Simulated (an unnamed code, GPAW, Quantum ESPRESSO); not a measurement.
# Angle-resolved view of monolayer SnO, part 6 of 7

How far below the vacuum do the levels of monolayer SnO lie, and where along the normal do they sit?

unnamed code, Quantum ESPRESSO 7.5 and GPAW 26.7.0; DFT, PBEsol, plane-wave PAW, default files, scalar-relativistic (the session's first sound run).

So far, ionisation potential, upper face (eV): step 2 (relaxation, PBEsol) 5.56; step 3 (layer-resolved bands, DOS and potential, PBEsol) 5.55; step 4 (with spin–orbit coupling, PBEsol spin-orbit) 5.56; step 6 (Quantum ESPRESSO: planar potential) 5.55.

### Step 8. Quantum ESPRESSO: bands

Level of this step: DFT, PBEsol, plane waves, ultrasoft GBRV pseudopotentials, scalar-relativistic (Quantum ESPRESSO).

The bands are solved at chosen points on the fixed potential, and their plane-wave coefficients give each state's share by layer.

Contents of bands.in:

```
&control
  calculation = 'bands'
  prefix = 'pes'
  outdir = './tmp'
  pseudo_dir = './pp'
  verbosity = 'high'
/
&system
  ibrav = 0
  nat = 4
  ntyp = 2
  ecutwfc = 40.0
  ecutrho = 200.0
  occupations = 'smearing'
  nbnd = 28
  smearing = 'fd'
  degauss = 0.00147
/
&electrons
  conv_thr = 4e-09
  mixing_beta = 0.3
  electron_maxstep = 120
  mixing_mode = 'local-TF'
  diago_full_acc = .true.
/
ATOMIC_SPECIES
Sn 118.7100 sn_pbesol_v1.4.uspp.F.UPF
O 15.9990 o_pbesol_v1.2.uspp.F.UPF
CELL_PARAMETERS angstrom
 3.750265419 -0.251764851 -0.000000000
 0.252001080 3.750249553 -0.000000000
 -0.000000000 -0.000000000 17.735520000
ATOMIC_POSITIONS crystal
Sn 0.014759085 0.014759085 0.567430690
O 1.014746120 0.514751610 0.500940657
O 0.514751610 1.014746120 0.500940657
Sn 0.514743185 0.514743185 0.434449937
K_POINTS crystal
48
 0.50000000 0.00000000 0.00000000 1
 0.45833333 0.00000000 0.00000000 1
 0.41666667 0.00000000 0.00000000 1
 0.37500000 0.00000000 0.00000000 1
 0.33333333 0.00000000 0.00000000 1
 0.29166667 0.00000000 0.00000000 1
 ! [... 40 more points ...]
 0.05555556 -0.05555556 0.00000000 1
 0.02777778 -0.02777778 0.00000000 1
```

Started as:

```console
$ OMP_NUM_THREADS=1 mpirun -n 8 pw.x -nk 8 -in bands.in > bands.out
```

The log of the run:

```text
[banner, memory and clock lines left out]
Program PWSCF v.7.5 starts

          URL

     Atomic positions and unit cell read from directory:
     ./tmp/pes.save/

     G-vector sticks info

     bravais-lattice index     =            0
     lattice parameter (alat)  =       7.1029  a.u.
     unit-cell volume          =    1690.8980 (a.u.)^3
     number of atoms/cell      =            4
     number of atomic types    =            2
     number of electrons       =        40.00
     number of Kohn-Sham states=           28
     kinetic-energy cutoff     =      40.0000  Ry
     charge density cutoff     =     200.0000  Ry
     Exchange-correlation= SLA  PW   PSX  PSC
                           (   1   4  10   8   0   0   0)

     celldm(1)=   7.102926  celldm(2)=   0.000000  celldm(3)=   0.000000
     celldm(4)=   0.000000  celldm(5)=   0.000000  celldm(6)=   0.000000

     crystal axes: (cart. coord. in units of alat)
               a(1) = (   0.997754  -0.066982  -0.000000 )
               a(2) = (   0.067045   0.997750  -0.000000 )
               a(3) = (  -0.000000  -0.000000   4.718517 )

     reciprocal axes: (cart. coord. in units 2 pi/alat)
               b(1) = (  0.997750 -0.067045  0.000000 )
               b(2) = (  0.066982  0.997754  0.000000 )
               b(3) = (  0.000000  0.000000  0.211931 )

     PseudoPot. # 1 for Sn read from file:
     ./pp/sn_pbesol_v1.4.uspp.F.UPF
     Pseudo is Ultrasoft + core correction, Zval = 14.0
     Generated by new atomic code, or converted to UPF format
     Using radial grid of  891 points,  6 beta functions with:
                l(1) =   0
                l(2) =   0
                l(3) =   1
                l(4) =   1
                l(5) =   2
                l(6) =   2
     Q(r) pseudized with  8 coefficients,  rinner =    1.350   1.350   1.350
                                                       1.350   1.350

     PseudoPot. # 2 for O  read from file:
     ./pp/o_pbesol_v1.2.uspp.F.UPF
     Pseudo is Ultrasoft + core correction, Zval =  6.0
     Generated by new atomic code, or converted to UPF format
     Using radial grid of  737 points,  5 beta functions with:
                l(1) =   0
                l(2) =   0
                l(3) =   1
                l(4) =   1
                l(5) =   2
     Q(r) pseudized with  8 coefficients,  rinner =    0.900   0.900   0.900
                                                       0.900   0.900

     atomic species   valence    mass     pseudopotential
     Sn               14.00   118.71000     Sn( 1.00)
     O                 6.00    15.99900     O ( 1.00)

     No symmetry found

                                    s                        frac. trans.

      isym =  1     identity

 cryst.   s( 1) = (     1          0          0      )
                  (     0          1          0      )
                  (     0          0          1      )

 cart.    s( 1) = (  1.0000000 -0.0000000  0.0000000 )
                  ( -0.0000000  1.0000000  0.0000000 )
                  (  0.0000000  0.0000000  1.0000000 )

   Cartesian axes

     site n.     atom                  positions (alat units)
         1        Sn     tau(   1) = (   0.0157155   0.0137373   2.6774311  )
         2        O      tau(   2) = (   1.0469785   0.4456239   2.3636968  )
         3        O      tau(   3) = (   0.5816289   0.9779839   2.3636968  )
         4        Sn     tau(   4) = (   0.5480979   0.4791066   2.0499592  )

   Crystallographic axes

     site n.     atom                  positions (cryst. coord.)
         1        Sn     tau(   1) = (  0.0147591  0.0147591  0.5674307  )
         2        O      tau(   2) = (  1.0147461  0.5147516  0.5009407  )
         3        O      tau(   3) = (  0.5147516  1.0147461  0.5009407  )
         4        Sn     tau(   4) = (  0.5147432  0.5147432  0.4344499  )

     number of k points=    48  Fermi-Dirac smearing, width (Ry)=  0.0015
                       cart. coord. in units 2pi/alat
        k(    1) = (   0.4988750  -0.0335223   0.0000000), wk =   0.0416667
        k(    2) = (   0.4573021  -0.0307288   0.0000000), wk =   0.0416667
        k(    3) = (   0.4157292  -0.0279353   0.0000000), wk =   0.0416667
        k(    4) = (   0.3741562  -0.0251417   0.0000000), wk =   0.0416667
        k(    5) = (   0.3325833  -0.0223482   0.0000000), wk =   0.0416667
        k(    6) = (   0.2910104  -0.0195547   0.0000000), wk =   0.0416667
        k(    7) = (   0.2494375  -0.0167612   0.0000000), wk =   0.0416667
        k(    8) = (   0.2078646  -0.0139676   0.0000000), wk =   0.0416667
        k(    9) = (   0.1662917  -0.0111741   0.0000000), wk =   0.0416667
        k(   10) = (   0.1247187  -0.0083806   0.0000000), wk =   0.0416667
        k(   11) = (   0.0831458  -0.0055871   0.0000000), wk =   0.0416667
        k(   12) = (   0.0415729  -0.0027935   0.0000000), wk =   0.0416667
        k(   13) = (   0.0000000   0.0000000   0.0000000), wk =   0.0416667
        k(   14) = (   0.0295759   0.0258530   0.0000000), wk =   0.0416667
        k(   15) = (   0.0591518   0.0517061   0.0000000), wk =   0.0416667
        k(   16) = (   0.0887276   0.0775591   0.0000000), wk =   0.0416667
[...]
cryst. coord.
[...]
k(   41) = (   0.2222222  -0.2222222   0.0000000), wk =   0.0416667
        k(   42) = (   0.1944444  -0.1944444   0.0000000), wk =   0.0416667
        k(   43) = (   0.1666667  -0.1666667   0.0000000), wk =   0.0416667
        k(   44) = (   0.1388889  -0.1388889   0.0000000), wk =   0.0416667
        k(   45) = (   0.1111111  -0.1111111   0.0000000), wk =   0.0416667
        k(   46) = (   0.0833333  -0.0833333   0.0000000), wk =   0.0416667
        k(   47) = (   0.0555556  -0.0555556   0.0000000), wk =   0.0416667
        k(   48) = (   0.0277778  -0.0277778   0.0000000), wk =   0.0416667

     Dense  grid:    80639 G-vectors     FFT dimensions: (  32,  32, 160)

     Smooth grid:    57791 G-vectors     FFT dimensions: (  30,  30, 135)

     The potential is recalculated from file :
     ./tmp/pes.save/charge-density

     negative rho (up, down):  2.192E-04 0.000E+00
     Starting wfcs are   26 randomized atomic wfcs +    2 random wfcs

     Band Structure Calculation
     Davidson diagonalization with overlap

     Computing kpt #:     1  of     6 on this pool

     Computing kpt #:     2  of     6 on this pool

     Computing kpt #:     3  of     6 on this pool

     Computing kpt #:     4  of     6 on this pool

     Computing kpt #:     5  of     6 on this pool

     Computing kpt #:     6  of     6 on this pool

     ethr =  1.00E-11,  avg # of iterations = 55.6

     End of band structure calculation

          k = 0.4989-0.0335 0.0000 (  7238 PWs)   bands (ev):

   -22.0229 -22.0229 -21.6677 -21.6677 -21.6496 -21.6496 -21.5788 -21.5788
   -21.5483 -21.5483 -18.8749 -18.8749  -7.7525  -7.7525  -5.5028  -5.5027
    -5.0451  -5.0451  -2.0933  -2.0932   1.6026   1.6027   4.4753   4.4755
     5.9204   5.9205   6.1661   6.1664

          k = 0.4573-0.0307 0.0000 (  7216 PWs)   bands (ev):

   -22.0440 -21.9979 -21.6686 -21.6661 -21.6506 -21.6495 -21.5817 -21.5760
   -21.5518 -21.5463 -19.0582 -18.6957  -7.9564  -7.5221  -5.7061  -5.2888
    -5.2465  -4.8390  -2.2877  -1.9207   1.6027   1.6728   4.3669   4.4560
     5.7327   5.8641   6.0455   6.0770

          k = 0.4157-0.0279 0.0000 (  7246 PWs)   bands (ev):

   -22.0616 -21.9685 -21.6689 -21.6639 -21.6521 -21.6505 -21.5846 -21.5735
   -21.5566 -21.5458 -19.2426 -18.5236  -8.1325  -7.2682  -5.8929  -5.4401
    -5.0710  -4.6314  -2.4907  -1.7809   1.6664   1.8166   4.1550   4.3240
     5.5247   5.5342   5.7708   6.1942

          k = 0.3742-0.0251 0.0000 (  7244 PWs)   bands (ev):

   -22.0762 -21.9347 -21.6687 -21.6612 -21.6540 -21.6528 -21.5874 -21.5713
   -21.5627 -21.5463 -19.4251 -18.3615  -8.2810  -6.9951  -6.0582  -5.6233
    -4.8568  -4.4258  -2.6888  -1.6795   1.7876   2.0287   3.8795   4.1223
     5.2155   5.3077   5.4774   6.2695

          k = 0.3326-0.0223 0.0000 (  7234 PWs)   bands (ev):

   -22.0882 -21.8967 -21.6681 -21.6579 -21.6565 -21.6560 -21.5901 -21.5695
   -21.5694 -21.5477 -19.6028 -18.2121  -8.4033  -6.7092  -6.1980  -5.7935
    -4.6542  -4.2261  -2.8700  -1.6157   1.9613   2.2854   3.5715   3.9036
     4.9145   5.0922   5.1807   6.2868

          k = 0.2910-0.0196 0.0000 (  7224 PWs)   bands (ev):

   -22.0983 -21.8547 -21.6673 -21.6613 -21.6578 -21.6543 -21.5925 -21.5766
[...]
4.6373   4.8867   4.8977   6.0303

          k = 0.2494-0.0168 0.0000 (  7220 PWs)   bands (ev):

[...]
4.3893   4.6428   4.6981   5.7888

          k = 0.2079-0.0140 0.0000 (  7210 PWs)   bands (ev):

[...]
4.1750   4.4281   4.5316   5.5719

          k = 0.1663-0.0112 0.0000 (  7194 PWs)   bands (ev):

[...]
4.2355   4.3910   4.5993   5.3855

          k = 0.1247-0.0084 0.0000 (  7177 PWs)   bands (ev):

[...]
4.1006   4.2791   5.1009   5.2329

          k = 0.0831-0.0056 0.0000 (  7189 PWs)   bands (ev):

[...]
4.0030   4.1979   5.1153   5.5910

          k = 0.0416-0.0028 0.0000 (  7203 PWs)   bands (ev):

[...]
4.0389   4.1487   5.0351   5.9797

          k = 0.0000 0.0000 0.0000 (  7203 PWs)   bands (ev):

[...]
4.1321   4.1324   5.0043   6.0586

          k = 0.0296 0.0259 0.0000 (  7203 PWs)   bands (ev):

[...]
4.0604   4.1343   5.0319   6.0555

          k = 0.0592 0.0517 0.0000 (  7211 PWs)   bands (ev):

[...]
3.9944   4.1399   5.1052   5.8284

          k = 0.0887 0.0776 0.0000 (  7186 PWs)   bands (ev):

[...]
4.0819   4.1463   5.2126   5.5135

          k = 0.1183 0.1034 0.0000 (  7188 PWs)   bands (ev):

[...]
k = 0.1479 0.1293 0.0000 (  7190 PWs)   bands (ev):

[...]
k = 0.1775 0.1551 0.0000 (  7188 PWs)   bands (ev):

[...]
k = 0.2070 0.1810 0.0000 (  7196 PWs)   bands (ev):

[...]
k = 0.2366 0.2068 0.0000 (  7214 PWs)   bands (ev):

[...]
k = 0.2662 0.2327 0.0000 (  7230 PWs)   bands (ev):

[...]
k = 0.2958 0.2585 0.0000 (  7224 PWs)   bands (ev):

[...]
k = 0.3253 0.2844 0.0000 (  7226 PWs)   bands (ev):

[...]
k = 0.3549 0.3102 0.0000 (  7238 PWs)   bands (ev):

[...]
k = 0.3845 0.3361 0.0000 (  7230 PWs)   bands (ev):

[...]
k = 0.4141 0.3619 0.0000 (  7240 PWs)   bands (ev):

[...]
k = 0.4436 0.3878 0.0000 (  7238 PWs)   bands (ev):

[...]
k = 0.4732 0.4136 0.0000 (  7240 PWs)   bands (ev):

[...]
k = 0.5028 0.4395 0.0000 (  7256 PWs)   bands (ev):

[...]
k = 0.5324 0.4654 0.0000 (  7260 PWs)   bands (ev):

[...]
k = 0.4395-0.5028 0.0000 (  7256 PWs)   bands (ev):

[...]
k = 0.4137-0.4732 0.0000 (  7240 PWs)   bands (ev):

[...]
k = 0.3878-0.4437 0.0000 (  7234 PWs)   bands (ev):

[...]
k = 0.3620-0.4141 0.0000 (  7240 PWs)   bands (ev):

[...]
k = 0.2068-0.2366 0.0000 (  7214 PWs)   bands (ev):

[...]
4.0842   4.7911   4.8756   5.0905

          k = 0.1810-0.2070 0.0000 (  7196 PWs)   bands (ev):

[...]
4.1153   4.5362   4.8060   4.9558

          k = 0.1551-0.1775 0.0000 (  7188 PWs)   bands (ev):

[...]
4.3125   4.4259   4.5682   5.0978

          k = 0.1293-0.1479 0.0000 (  7190 PWs)   bands (ev):

[...]
4.1478   4.3676   4.7923   5.2913

          k = 0.1034-0.1183 0.0000 (  7188 PWs)   bands (ev):

[...]
4.1503   4.2059   5.1595   5.3511

          k = 0.0776-0.0887 0.0000 (  7186 PWs)   bands (ev):

[...]
-21.5646 -21.5558 -20.3365 -17.7012  -8.7332  -6.6055  -6.2796  -5.4554
    -3.9754  -3.4583  -3.2245  -1.6149   1.9636   2.0279   3.5538   3.8543
     4.0819   4.1466   5.2126   5.5136

          k = 0.0517-0.0592 0.0000 (  7210 PWs)   bands (ev):

   -22.1286 -21.7083 -21.6633 -21.6622 -21.6388 -21.6094 -21.6044 -21.5993
   -21.5649 -21.5576 -20.4123 -17.6631  -8.7500  -6.5443  -6.3948  -5.3413
    -3.8726  -3.3904  -3.2669  -1.6285   1.8002   1.8518   3.7011   3.8876
     3.9945   4.1402   5.1052   5.8286

          k = 0.0259-0.0296 0.0000 (  7203 PWs)   bands (ev):

   -22.1305 -21.7102 -21.6628 -21.6625 -21.6361 -21.6062 -21.5996 -21.5856
   -21.5651 -21.5609 -20.4604 -17.6396  -8.7617  -6.5030  -6.4650  -5.2799
    -3.8028  -3.3329  -3.2990  -1.6374   1.6968   1.7377   3.6727   3.9424
     4.0600   4.1346   5.0319   6.0554

     XML data file, pseudopotentials, collected wavefunctions

```

A(k,E), total over k along the path and E. Zero: valence-band maximum.

Values in eV⁻¹, 12 rows by 16 columns, each cell a mean:
```
1.60 1.59 2.88 3.09 3.13 2.81 2.28 1.64 1.17 1.58 1.52 1.16 1.75 2.48 2.77 3.17
0.10 0.91 1.55 0.54 0.48 1.51 1.92 1.58 0.75 0.40 0.43 0.86 1.66 2.00 1.26 0.43
1.56 1.47 1.23 1.67 1.66 1.21 0.84 0.96 1.33 1.46 1.45 1.28 0.92 0.76 1.41 1.65
0.23 0.09 0.07 0.16 0.16 0.07 0.07 0.19 0.45 0.36 0.37 0.44 0.16 0.06 0.08 0.18
0.05 0.05 0.05 0.06 0.06 0.05 0.05 0.05 0.06 0.06 0.06 0.06 0.05 0.05 0.05 0.06
0.26 0.75 0.79 0.74 0.74 0.79 0.81 0.67 0.22 0.15 0.15 0.28 0.72 0.81 0.78 0.73
1.51 0.54 0.23 0.28 0.28 0.26 0.34 1.08 2.34 3.08 2.99 2.18 0.88 0.31 0.26 0.29
0.12 0.71 1.67 2.20 2.19 1.75 1.61 1.19 1.07 0.43 0.51 1.11 1.27 1.63 1.78 2.27
0.85 1.59 1.00 0.53 0.53 0.91 1.08 0.86 0.11 0.09 0.09 0.17 1.01 1.01 0.88 0.46
2.61 1.04 0.87 0.94 0.95 1.17 0.82 0.83 1.25 1.61 1.60 1.15 0.76 0.90 1.17 0.94
0.30 1.68 1.82 1.70 1.69 1.48 1.45 0.89 0.53 0.16 0.17 0.63 0.91 1.54 1.50 1.69
1.47 0.18 0.07 0.08 0.08 0.10 0.35 0.63 0.03 0.03 0.03 0.05 0.73 0.24 0.09 0.08
```
Columns: k along the path (Å⁻¹) from 0 to 3.20 (not evenly spaced); rows upwards: E (eV) from -6.52 to 6.14.

Peaks of A(k,E) at the labelled points: for each region the eleven nearest the zero at most, each over 6 % of that point's highest, and the highest may be left out; weight and spread sum the levels within three half widths or 0.3 eV, so near peaks share levels. Peaks of the spectral function, the first 40 of 69 rows:

| point | weight on | E (eV) | A (1/eV) | weight near the peak | rms spread of levels (eV) |
| --- | --- | --- | --- | --- | --- |
| S | total | -6.18 | 6.367 | 2 | 0 |
| S | total | -3.94 | 6.664 | 2 | 0 |
| S | total | -3.48 | 6.675 | 2 | 0 |
| S | total | -0.52 | 6.357 | 2 | 0 |
| S | total | 3.16 | 6.331 | 2 | 0 |
| S | total | 6.04 | 6.375 | 2 | 0 |
| S | top | -6.18 | 1.094 | 0.344 | 0 |
| S | top | -3.94 | 0.742 | 0.229 | 0 |
| S | top | -3.48 | 0.282 | 0.077 | 0 |
| S | top | -0.52 | 2.182 | 0.688 | 0 |
| S | top | 3.16 | 2.486 | 0.786 | 0 |
| S | top | 6.04 | 1.514 | 0.474 | 0 |
| S | middle | -6.18 | 3.172 | 0.995 | 0 |
| S | middle | -3.94 | 3.98 | 1.175 | 0 |
| S | middle | -3.48 | 5.441 | 1.653 | 0 |
| S | middle | -0.52 | 1.686 | 0.528 | 0 |
| S | middle | 3.16 | 1.011 | 0.318 | 0 |
| S | middle | 6.04 | 2.676 | 0.84 | 0 |
| Γ | total | -4.92 | 6.399 | 2 | 0 |
| Γ | total | -3.7 | 3.252 | 1 | 0 |
| Γ | total | -2.2 | 3.473 | 1 | 0 |
| Γ | total | -1.74 | 6.519 | 2 | 0 |
| Γ | total | -0.08 | 3.217 | 1 | 0 |
| Γ | total | 3.24 | 6.175 | 2 | 0.018 |
| Γ | total | 5.24 | 3.867 | 2 | 0.134 |
| Γ | total | 5.5 | 4.863 | 4 | 0.195 |
| Γ | total | 5.7 | 7.15 | 3 | 0.098 |
| Γ | top | -4.92 | 0.334 | 0.102 | 0 |
| Γ | top | -3.7 | 1.245 | 0.391 | 0 |
| Γ | top | -2.22 | 0.227 | 0.067 | 0 |
| Γ | top | -1.74 | 0.168 | 0.047 | 0 |
| Γ | top | -0.08 | 0.987 | 0.31 | 0 |
| Γ | top | 3.26 | 1.244 | 0.404 | 0.018 |
| Γ | top | 5.7 | 2.543 | 0.989 | 0.089 |
| Γ | middle | -4.92 | 5.034 | 1.578 | 0 |
| Γ | middle | -3.7 | 0.576 | 0.163 | 0 |
| Γ | middle | -2.2 | 2.217 | 0.619 | 0 |
| Γ | middle | -1.74 | 5.657 | 1.751 | 0 |
| Γ | middle | -0.08 | 0.965 | 0.295 | 0 |
| Γ | middle | 3.24 | 2.918 | 0.946 | 0.018 |

Levels are drawn here with a half width of 0.1 eV, so heights of A(k,E) don't compare between steps with other widths.

(Part 6 of 7 ends here.)

[Logs are printed without paths, hosts, clocks, repeated set-up lines and the standing remarks that a program may print on its own settings, such as how far it seeks lower states.]

[Hosts, paths, dates, database ids (printed as entryN), source tags and the programs' standing remarks are cut or masked in the printed files.]

[Maps of the electrostatic potential energy from the unnamed code leave out the sawtooth potential of an applied field or a dipole correction, so their vacuum need not be flat; work functions include it.]
